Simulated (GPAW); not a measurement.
**Dielectric function and optical constants of MgO (Periclase)**

Wanted: where MgO (Periclase) starts to absorb, how strongly, and its refractive index. The cell comes from an older database entry, whose edges can differ from later determinations, mostly by under a per cent.

Method: DFT, PBE, plane-wave PAW (GPAW data sets), scalar-relativistic, RPA, optical limit, in GPAW 26.7.0.

The database entry behind the starting cell differs from later determinations by our own check (about 0.1 % long), so it need not match the best structure at ambient conditions.

## Step 1: Starting point

It takes space group Fm-3m (No. 225, cubic). The conventional cell has a = 4.217 Å, b = 4.217 Å, c = 4.217 Å, α = 90.00°, β = 90.00°, γ = 90.00°. Nearest to Mg lie 6 O at 2.11 Å. Nearest to O lie 6 Mg at 2.11 Å. Farther neighbours and most contacts between anions are not listed.

## Step 2: Ground state

The self-consistent density comes first; it also tells whether there is a gap, which decides the occupations and the need for a Drude term.

This step: DFT, PBE, plane-wave PAW (GPAW data sets), scalar-relativistic, ground state (GPAW 26.7.0).

File gs.py:

```python
from ase import Atoms
from ase.dft.bandgap import bandgap
from gpaw import GPAW, PW, FermiDirac

atoms = Atoms(['Mg', 'O'],
              cell=[[0.000000000000, 2.108500000000, 2.108500000000],
                    [2.108500000000, 0.000000000000, 2.108500000000],
                    [2.108500000000, 2.108500000000, 0.000000000000]],
              scaled_positions=[[0.000000000000, 0.000000000000, 0.000000000000],
                                [0.500000000000, 0.500000000000, 0.500000000000]],
              pbc=[True, True, True])
atoms.calc = GPAW(mode=PW(550), xc='PBE', kpts={'size': (10, 10, 10), 'gamma': True},
                  occupations=FermiDirac(0.05), maxiter=150, txt='gs.txt')
print('energy (eV)', atoms.get_potential_energy())
print('Fermi level (eV)', atoms.calc.get_fermi_level())
print('valence electrons', atoms.calc.get_number_of_electrons())
print('gap (eV)', bandgap(atoms.calc, output=None)[0])
print('direct gap (eV)', bandgap(atoms.calc, direct=True, output=None)[0])
atoms.calc.write('gs.gpw')
```

Launch:

```bash
> OMP_NUM_THREADS=1 python gs.py
```

Numbers of over 12 decimals in the logs are rounded to 6 here.

Log:

```text
__  _  _
 | _ |_)|_||  |
 |__||  | ||/\| - 26.7.0

Versions:
  Python: 3.12.14
  ASE:    3.29.0
  Numpy:  2.5.5
  Scipy:  1.18.1
  Libxc:  7.0.0

Input parameters:
  mode=PW(ecut=550.0),
  kpts=MonkhorstPack(size=(10, 10, 10), gamma=True),
  maxiter=150,
  occupations=Occupations(name='fermi-dirac', width=0.05, fixmagmom=False),
  xc=XC(name='PBE')

Diagonalizing LCAO Hamiltonian
Converting LCAO to pw mode

              O

       Mg

Atoms  # Å, Bohr magnetons
|   | symbol |        x |        y |        z |    initial magnetic moments |
| 0 |     Mg | 0.000000 | 0.000000 | 0.000000 | ( 0.0000,  0.0000,  0.0000) |
| 1 |      O | 2.108500 | 2.108500 | 2.108500 | ( 0.0000,  0.0000,  0.0000) |

Unit cell  # Å
| periodic |        x |        y |        z |  lengths |    angles |
|      yes | 0.000000 | 2.108500 | 2.108500 | 2.981869 | 60.000000 |
|      yes | 2.108500 | 0.000000 | 2.108500 | 2.981869 | 60.000000 |
|      yes | 2.108500 | 2.108500 | 0.000000 | 2.981869 | 60.000000 |

Number of symmetries: 48
Symmetry operations  # r_c * U_cc + t_c -> r_c
|    | kind |            matrix            |
|  0 |  σ   |  1, 0, 0,  1, 0,-1,  1,-1, 0 |
|  1 |  C2  |  1, 0, 0,  1,-1, 0,  1, 0,-1 |
|  2 |  E   |  1, 0, 0,  0, 1, 0,  0, 0, 1 |
|  3 |  σ   |  1, 0, 0,  0, 0, 1,  0, 1, 0 |
|  4 |  C4  |  1, 0,-1,  1, 0, 0,  1,-1, 0 |
|  5 |  S6  |  1, 0,-1,  1,-1, 0,  1, 0, 0 |
|  6 |  σ   |  1, 0,-1,  0, 1,-1,  0, 0,-1 |
|  7 |  C3  |  1, 0,-1,  0, 0,-1,  0, 1,-1 |
|  8 |  S6  |  1,-1, 0,  1, 0, 0,  1, 0,-1 |
|  9 |  C4  |  1,-1, 0,  1, 0,-1,  1, 0, 0 |
| 10 |  C3  |  1,-1, 0,  0,-1, 1,  0,-1, 0 |
| 11 |  σ   |  1,-1, 0,  0,-1, 0,  0,-1, 1 |
| 12 |  σ   |  0, 1, 0,  1, 0, 0,  0, 0, 1 |
| 13 |  C4  |  0, 1, 0,  0, 1,-1, -1, 1, 0 |
| 14 |  C3  |  0, 1, 0,  0, 0, 1,  1, 0, 0 |
| 15 |  S6  |  0, 1, 0, -1, 1, 0,  0, 1,-1 |
| 16 |  C2  |  0, 1,-1,  1, 0,-1,  0, 0,-1 |
| 17 |  σ   |  0, 1,-1,  0, 1, 0, -1, 1, 0 |
| 18 |  S4  |  0, 1,-1,  0, 0,-1,  1, 0,-1 |
| 19 |  C4  |  0, 1,-1, -1, 1, 0,  0, 1, 0 |
| 20 |  C3  |  0, 0, 1,  1, 0, 0,  0, 1, 0 |
| 21 |  σ   |  0, 0, 1,  0, 1, 0,  1, 0, 0 |
| 22 |  S6  |  0, 0, 1,  0,-1, 1, -1, 0, 1 |
| 23 |  C4  |  0, 0, 1, -1, 0, 1,  0,-1, 1 |
| 24 |  S4  |  0, 0,-1,  1, 0,-1,  0, 1,-1 |
| 25 |  C3  |  0, 0,-1,  0, 1,-1,  1, 0,-1 |
| 26 |  C2  |  0, 0,-1,  0,-1, 0, -1, 0, 0 |
| 27 |  S6  |  0, 0,-1, -1, 0, 0,  0,-1, 0 |
| 28 |  S4  |  0,-1, 1,  1,-1, 0,  0,-1, 0 |
| 29 |  C4  |  0,-1, 1,  0, 0, 1, -1, 0, 1 |
| 30 |  C2  |  0,-1, 1,  0,-1, 0,  1,-1, 0 |
| 31 |  σ   |  0,-1, 1, -1, 0, 1,  0, 0, 1 |
| 32 |  C3  |  0,-1, 0,  1,-1, 0,  0,-1, 1 |
| 33 |  S6  |  0,-1, 0,  0, 0,-1, -1, 0, 0 |
| 34 |  S4  |  0,-1, 0,  0,-1, 1,  1,-1, 0 |
| 35 |  C2  |  0,-1, 0, -1, 0, 0,  0, 0,-1 |
| 36 |  C2  | -1, 1, 0,  0, 1, 0,  0, 1,-1 |
| 37 |  S6  | -1, 1, 0,  0, 1,-1,  0, 1, 0 |
| 38 |  S4  | -1, 1, 0, -1, 0, 1, -1, 0, 0 |
| 39 |  C3  | -1, 1, 0, -1, 0, 0, -1, 0, 1 |
| 40 |  S6  | -1, 0, 1,  0, 0, 1,  0,-1, 1 |
| 41 |  C2  | -1, 0, 1,  0,-1, 1,  0, 0, 1 |
| 42 |  C3  | -1, 0, 1, -1, 1, 0, -1, 0, 0 |
| 43 |  S4  | -1, 0, 1, -1, 0, 0, -1, 1, 0 |
| 44 |  C2  | -1, 0, 0,  0, 0,-1,  0,-1, 0 |
| 45 |  i   | -1, 0, 0,  0,-1, 0,  0, 0,-1 |
| 46 |  σ   | -1, 0, 0, -1, 1, 0, -1, 0, 1 |
| 47 |  C2  | -1, 0, 0, -1, 0, 1, -1, 1, 0 |

BZ-sampling:
  Number of BZ points: 1000
  Number of IBZ points: 47

  Monkhorst-Pack size: [10, 10, 10]
  Monkhorst-Pack shift: [0.05, 0.05, 0.05]

K-points  # in reciprocal-cell coordinates
|     |                                coordinates |     weight |
|   0 | (  0.00000000,   0.00000000,   0.00000000) | 0.00100000 |
|   1 | (  0.10000000,   0.10000000,   0.00000000) | 0.00600000 |
|   2 | (  0.10000000,   0.10000000,   0.10000000) | 0.00800000 |
|   3 | (  0.20000000,   0.10000000,   0.10000000) | 0.01200000 |
|   4 | (  0.20000000,   0.20000000,   0.00000000) | 0.00600000 |
|   5 | (  0.20000000,   0.20000000,   0.10000000) | 0.02400000 |
|   6 | (  0.20000000,   0.20000000,   0.20000000) | 0.00800000 |
|   7 | (  0.30000000,   0.20000000,   0.10000000) | 0.02400000 |
|   8 | (  0.30000000,   0.20000000,   0.20000000) | 0.02400000 |
|   9 | (  0.30000000,   0.30000000,   0.00000000) | 0.00600000 |
| ... |                                            |            |
|  46 | (  0.50000000,   0.50000000,   0.50000000) | 0.00400000 |

Plane wave coefficients: 568
Cutoff: 550.0 eV

Spin-components: 1 (collinear spins)
Bands:           12
Projectors:      10
Spin-degeneracy: 2
Datatype:        complex128

Parallelization:
  kpt:    1
  domain: 1
  band:   1

Density:
  Valence electrons: 16.0
  Components: 1
  Grid points: [18 18 18]
  Charge: 0.0  # |e|

Potential:
  Grid points: [18 18 18]

species:
  Mg:
    name:    Magnesium
    id:
    Z:       12.0
    valence: 10
    core:    2
    charge:  0.0  # [|e|]
    compensation charges:
      type: gauss
      rc: 0.33  # [Å]
      lmax: 2
    cutoffs:
      filter: 1.86  # [Å]
      core: 0.54  # [Å]
    projectors
    | kind |    occ | energy [eV] | rcut [Å] |
    |   2s |  2.000 |     -79.840 |    1.090 |
    |   3s |  2.000 |      -4.705 |    1.090 |
    |   2p |  6.000 |     -46.613 |    1.085 |
    |   3p |  0.000 |      -1.330 |    1.085 |
    |    d |        |       0.000 |    1.037 |

    Using partial waves for Mg as LCAO basis

  O:
    name:    Oxygen
    id:
    Z:       8.0
    valence: 6
    core:    2
    charge:  0.0  # [|e|]
    compensation charges:
      type: gauss
      rc: 0.21  # [Å]
      lmax: 2
    cutoffs:
      filter: 1.17  # [Å]
      core: 0.83  # [Å]
    projectors
    | kind |    occ | energy [eV] | rcut [Å] |
    |   2s |  2.000 |     -23.961 |    0.688 |
    |   2p |  4.000 |      -9.029 |    0.598 |
    |    s |        |       3.251 |    0.688 |
    |    p |        |      18.182 |    0.598 |
    |    d |        |       0.000 |    0.619 |

    Using partial waves for O as LCAO basis

Reference energy: -7490.497190  # eV

eigensolver:
  PPCG
  Converge bands: occupied
  niter=2

density mixing:
  MSR1-Mixer
  Pratt-step length: 0.05
  Maximum mixing coefficient: 0.75
  Old densities: 10
  SVD Regularization: 0.005
  Good broyden scale: 1.0
  Trust region scale: 1.0
  Backstep threshold: 4.0
  History deletion threshold: 6.0
  Fourier metric: weight=20.0, sigma=0.015

occupation numbers:
  Fermi-Dirac:
    width: 0.0500  # eV

poisson solver:
  ecut: 4400.0  # eV

xc functional:
  name: PBE with 2 nearest neighbor stencil

convergence criteria:
- Maximum [total energy] change in last 3 cyles: 0.0005 eV / valence electron
- Maximum integral of absolute [dens]ity change: 0.0001 electrons / valence electron
- Maximum integral of absolute [eigenst]ate change: 4e-08 eV^2 / valence electron
maximum number of iterations: 150

SCF iterations
|iter     |      energy | eigst |  dens |
|iter:   1||  -13.287959 | +0.27 |       |
|iter:   2||  -12.944988 | -1.76 | -0.99 |
|iter:   3||  -12.004768 | -0.95 | -1.04 |
|iter:   4||  -12.009801 | -2.86 | -1.58 |
|iter:   5||  -12.014972 | -2.76 | -1.85 |
|iter:   6||  -12.015044c| -5.03 | -2.99 |
|iter:   7||  -12.015065c| -6.01 | -3.36 |
|iter:   8||  -12.015066c| -7.43c| -4.37c|

Converged in 8 steps
SCF loop duration: 11.592 s (1.449 s/step)
Energy contributions relative to reference atoms: (reference = -7490.497190)

Energy contributions:
  Kinetic:          10.787986
  Coulomb:          -8.731276
  Zero:              0.065033
  External:          0.000000
  Xc:              -14.136809
  Entropy:          -0.000000
  Spinorbit:         0.000000
  ----------------------------
  Free energy:     -12.015066
  Extrapolated:    -12.015066

dipole moment: (-6.047628, -6.047628, -6.047628)  # |e|*Ang

Fermi level: 5.821
Eigenvalues  # (at kpt = [0.000, 0.000, 0.000])
| band index |      eig [eV] | occ [0-2] |
|          0 |       -67.552 |     2.000 |
|          1 |       -34.298 |     2.000 |
|          2 |       -34.298 |     2.000 |
|          3 |       -34.298 |     2.000 |
|          4 |       -12.362 |     2.000 |
|          5 |         4.865 |     2.000 |
|          6 |         4.865 |     2.000 |
|          7 |         4.865 |     2.000 |
|          8 |         9.581 |     0.000 |
|          9 |        24.745 |     0.000 |
|         10 |        29.145 |     0.000 |
|         11 |        29.145 |     0.000 |

Gap: 4.715 eV
Transition (v -> c):
  (s=0, k=0, n=7, [0.00, 0.00, 0.00]) -> (s=0, k=0, n=8, [0.00, 0.00, 0.00])
No difference between direct/indirect transitions

--- standard output ---
energy (eV) -12.015066
Fermi level (eV) 5.820911
valence electrons 16.0
gap (eV) 4.715153
direct gap (eV) 4.715153
```

Elapsed: 15 s, on 1 thread of Arm Neoverse N1, shared host; peak memory 0.13 GiB.

This step gave:

```
energy                 : -12.02 eV
Fermi energy           : 5.821 eV
gap on the k-mesh      : 4.715 eV
direct gap on the mesh : 4.715 eV
electrons              : 16
```

There is a gap, 4.72 eV on this mesh (points off the mesh can give less), so no carriers' term is needed.

## Step 3: Bands for the response

The response needs many more empty bands than the density does.

This step: DFT, PBE, plane-wave PAW (GPAW data sets), scalar-relativistic, bands at fixed density (GPAW 26.7.0).

File nscf.py:

```python
from ase.dft.bandgap import bandgap
from gpaw import GPAW, FermiDirac

calc = GPAW('gs.gpw').fixed_density(kpts={'size': (17, 17, 17), 'gamma': True}, nbands=28, convergence={'bands': 22},
                                    occupations=FermiDirac(0.001), txt='nscf.txt')
print('gap (eV)', bandgap(calc, output=None)[0])
print('direct gap (eV)', bandgap(calc, direct=True, output=None)[0])
print('top band over the Fermi level (eV)', min(calc.get_eigenvalues(kpt=k)[21] for k in range(len(calc.get_ibz_k_points()))) - calc.get_fermi_level())
calc.write('full.gpw', mode='all')
```

Launch:

```bash
> OMP_NUM_THREADS=1 python nscf.py
```

Log:

```text
Diagonalizing LCAO Hamiltonian
Converting LCAO to pw mode
convergence criteria:
- Maximum integral of absolute [eigenst]ate change: 4e-08 eV^2 / valence electron
maximum number of iterations: 150

SCF iterations
|iter     |      energy | eigst |  dens |
|iter:   1||             | +3.06 |       |
|iter:   2||             | +1.22 |       |
|iter:   3||             | -0.43 |       |
|iter:   4||             | -2.56 |       |
|iter:   5||             | -4.05 |       |
|iter:   6||             | -6.14 |       |
|iter:   7||             | -7.38 |       |
|iter:   8||             | -8.10c|       |
SCF steps: 8
  __  _  _
 | _ |_)|_||  |
 |__||  | ||/\| - 26.7.0

Versions:
  Python: 3.12.14
  ASE:    3.29.0
  Numpy:  2.5.5
  Scipy:  1.18.1
  Libxc:  7.0.0

Input parameters:
  mode=PW(ecut=550.0),
  convergence={'bands': 22},
  gpts=array([18, 18, 18]),
  kpts=MonkhorstPack(size=(17, 17, 17), gamma=True),
  maxiter=150,
  nbands=28,
  occupations=Occupations(name='fermi-dirac', width=0.001, fixmagmom=False),
  parallel={},
  xc=XC(name='PBE')

--- standard output ---
gap (eV) 4.715153
direct gap (eV) 4.715153
top band over the Fermi level (eV) 36.542055
```

Elapsed: 83 s, on 1 thread; peak memory 0.19 GiB.

## Step 4: Dielectric function, RPA

Local fields let the induced charge screen the field inside the cell, which as a rule lowers ε, most along directions where the density is uneven.

This step: DFT, PBE, plane-wave PAW (GPAW data sets), scalar-relativistic, RPA, optical limit (GPAW 26.7.0).

File df.py:

```python
from gpaw.response.df import DielectricFunction

df = DielectricFunction('full.gpw', frequencies={'type': 'nonlinear', 'domega0': 0.03, 'omega2': 8},
                        ecut=70,
                        eta=0.12,
                        nbands=22,
                        txt='df.txt')
for direction in ['x']:
    df.get_dielectric_function(xc='RPA', direction=direction, filename=f'df_{direction}.csv')
```

Launch:

```bash
> OMP_NUM_THREADS=1 python df.py
```

Log:

```text
Using integrator: PointIntegrator
NonLinearFrequencyDescriptor(from 0.000 to 119.164 eV, 555 points)
Nonperiodic BCs:  [False False False]
Using integrator: PointIntegrator
NonLinearFrequencyDescriptor(from 0.000 to 119.164 eV, 555 points)
Nonperiodic BCs:  [False False False]

Calculating chi0 body with:
    Ground state adapter containing:
    Number of spins: 1
    Number of kpoints: 4913
    Number of irreducible kpoints: 165
    Number of completely occupied states: 8
    Number of partially occupied states: 8

    Linear response parametrization:
    q_c: [0.0, 0.0, 0.0]
    Number of frequency points: 555
    Planewave cutoff: 70.0
    Number of bands: 22
    Number of planewaves: 27
    Broadening (eta): 0.12

Integrating chi0 body.

Symmetries of q_c:
    Direct symmetries (Uq -> q): 48
    Indirect symmetries (TUq -> q): 0
In total 48 allowed symmetries.

165 groups of equivalent kpoints. 96.641563% reduction.

Integral kind: spectral function

Calculating chi0 optical extensions with:
    Ground state adapter containing:
    Number of spins: 1
    Number of kpoints: 4913
    Number of irreducible kpoints: 165
    Number of completely occupied states: 8
    Number of partially occupied states: 8

    Linear response parametrization:
    Number of frequency points: 555
    Planewave cutoff: 70.0
    Number of bands: 22
    Number of planewaves: 27
    Broadening (eta): 0.12
Integrating chi0 head and wings.

Symmetries of q_c:
    Direct symmetries (Uq -> q): 48
    Indirect symmetries (TUq -> q): 0
In total 48 allowed symmetries.

165 groups of equivalent kpoints. 96.641563% reduction.

Integral kind: spectral function wings
```

The job ended after 18 s (1 thread; peak memory 0.22 GiB).

Read-outs, printed or worked out from the files:

| Item | Value |
| --- | --- |
| electronic dielectric constant ε∞, mean over x, y and z (by symmetry where fewer were run) | 3.025 |
| main peak of Im epsilon, first axis | 11.16 eV |

Values under the direct gap are tails of Lorentzian lines. The Im ε, E ∥ x by photon energy; read off at these points:

```tsv
photon energy (eV)	Im ε, E ∥ x
0.000	0
0.250	0.00119
0.500	0.00239
0.750	0.00362
1.000	0.00490
1.250	0.00624
1.500	0.00767
1.750	0.00922
2.000	0.0109
2.250	0.0128
2.500	0.0149
2.750	0.0174
3.000	0.0204
3.250	0.0240
3.500	0.0285
3.750	0.0347
4.000	0.0438
4.250	0.0593
4.500	0.0971
4.750	0.220
5.000	0.552
5.250	0.583
5.500	0.784
5.615	1.04
5.750	0.712
6.000	0.882
6.250	1.20
6.500	0.938
6.750	1.08
7.000	1.25
7.250	1.41
7.500	1.40
7.750	1.49
8.000	1.83
8.250	2.23
8.500	2.48
8.750	3.48
9.000	3.06
9.250	3.15
9.500	2.75
9.684	3.13
9.750	3.06
10.000	2.44
10.250	2.89
10.500	3.17
10.750	3.44
11.000	4.37
11.177	4.87
11.250	4.63
11.500	3.62
11.750	3.19
12.000	2.92
12.250	2.50
12.500	2.32
12.750	2.29
13.000	2.24
13.250	2.04
13.500	1.59
13.750	1.60
```

Re ε, E ∥ x against photon energy:

```tsv
photon energy (eV)	Re ε, E ∥ x
0.0	3.02
0.5	3.03
1.0	3.04
1.5	3.07
2.0	3.11
2.5	3.16
3.0	3.24
3.5	3.34
4.0	3.48
4.5	3.73
5.0	3.98
5.5	4.01
6.0	4.10
6.5	3.67
7.0	4.00
7.5	4.04
8.0	4.12
8.5	4.29
9.0	3.49
9.5	3.00
10.0	2.62
10.5	2.82
11.0	2.81
11.5	0.585
12.0	0.429
12.5	0.789
13.0	0.847
13.5	0.751
```

The reflectivity at normal incidence, E ∥ x by photon energy; read off at these points:

```tsv
photon energy (eV)	reflectivity at normal incidence, E ∥ x (%)
0.00	7.28
0.50	7.30
1.00	7.37
1.50	7.47
2.00	7.63
2.50	7.85
3.00	8.15
3.50	8.55
4.00	9.13
4.50	10.1
5.00	11.3
5.50	11.7
6.00	12.1
6.50	10.7
7.00	12.4
7.50	12.8
8.00	14.0
8.50	16.1
8.70	18.7
9.00	16.6
9.50	14.8
9.68	16.3
10.00	13.1
10.50	16.5
11.00	21.5
11.25	25.3
11.50	23.1
12.00	20.6
12.50	15.1
13.00	14.3
13.17	15.8
13.50	10.4
```

The loss function −Im 1/ε at q → 0, E ∥ x has structure finer than the step of the table below, so its rows give means over 0.5 eV, whole bins alone (the curve runs from 0 to 14.0 eV). Peaks (eV: height): 13.43: 0.517.

Values under the direct gap are tails of Lorentzian lines. The loss function −Im 1/ε at q → 0, E ∥ x by energy loss; means over each step:

```tsv
energy loss (eV)	loss function −Im 1/ε at q → 0, E ∥ x
0.5	2.6e-4
1.0	5.3e-4
1.5	8.2e-4
2.0	0.00113
2.5	0.00150
3.0	0.00195
3.5	0.00258
4.0	0.00368
4.5	0.00797
5.0	0.0292
5.5	0.0504
6.0	0.0534
6.5	0.0675
7.0	0.0729
7.5	0.0766
8.0	0.0835
8.5	0.105
9.0	0.152
9.5	0.174
10.0	0.179
10.5	0.165
11.0	0.168
11.5	0.265
12.0	0.331
12.5	0.389
13.0	0.406
13.5	0.479
```

Refractive index n and extinction k against photon energy:

```tsv
photon energy (eV)	n	k
0.0	1.74	0
0.5	1.74	6.9e-4
1.0	1.74	0.00140
1.5	1.75	0.00219
2.0	1.76	0.00309
2.5	1.78	0.00420
3.0	1.80	0.00566
3.5	1.83	0.00781
4.0	1.87	0.0117
4.5	1.93	0.0251
5.0	2.00	0.138
5.5	2.01	0.195
6.0	2.04	0.216
6.5	1.93	0.243
7.0	2.02	0.309
7.5	2.04	0.342
8.0	2.08	0.441
8.5	2.15	0.578
9.0	2.02	0.759
9.5	1.88	0.732
10.0	1.76	0.692
10.5	1.88	0.844
11.0	2.00	1.09
11.5	1.46	1.24
12.0	1.30	1.12
12.5	1.27	0.911
13.0	1.27	0.879
13.5	1.12	0.710
```

From ε follow the optical constants at some laser and lamp lines:

```tsv
wavelength (nm)	n	k	R (%)	1/α
1550	1.74	0.001	7.3	111 µm
1064	1.75	0.002	7.4	51 µm
532	1.77	0.004	7.8	11 µm
450	1.79	0.005	8.0	7.3 µm
405	1.80	0.006	8.2	5.5 µm
308	1.87	0.012	9.2	2.0 µm
248	2.00	0.138	11.3	143 nm
```

Below the direct gap, k and the depth come from the tails of the Lorentzian lines, not from transitions.

Rows near the edge hang on the gap, which this functional as a rule makes too small, and phonon-assisted absorption is left out.

## Step 5: What came out

| Property | Result |
| --- | --- |
| electronic dielectric constant ε∞, mean over x, y and z (by symmetry where fewer were run) (RPA) | 3.02 |
| main peak of Im epsilon, first axis | 11.2 eV |

**Reading.** At this level (PBE, RPA) MgO has ε∞ = 3.02 and n = 1.74 at 1550 nm, and Im ε peaks at 11.2 eV. On the mesh the gap is 4.72 eV and the least direct gap 4.72 eV. Local fields change the static value along x from 3.18 to 3.02 (-5 %). Distinct maxima of Im ε, read by a parabola through the highest points, lie at 8.74 eV (3.5), 9.10 eV (3.3), 11.16 eV (4.9) and 11.84 eV (3.3). Excitons and phonon-assisted transitions are missing; PBE gaps are as a rule too small, which pulls the onset down and ε∞ up. The sum runs over mesh points, so small or evenly spaced maxima can still be ripples of the mesh. In this version of GPAW the matrix elements of the optical limit are incomplete, which can lower ε − 1 by up to a tenth where first-row anions or d states rule, and shift it by more in d metals.

[Machine, clock and banner lines and Python warnings are left out of the logs.]

[Logs are printed without paths, hosts, clocks, repeated set-up lines and the standing remarks that a program may print on its own settings, such as how far it seeks lower states.]

[Hosts, paths, dates, database ids (printed as entryN), source tags and the programs' standing remarks are cut or masked in the printed files.]
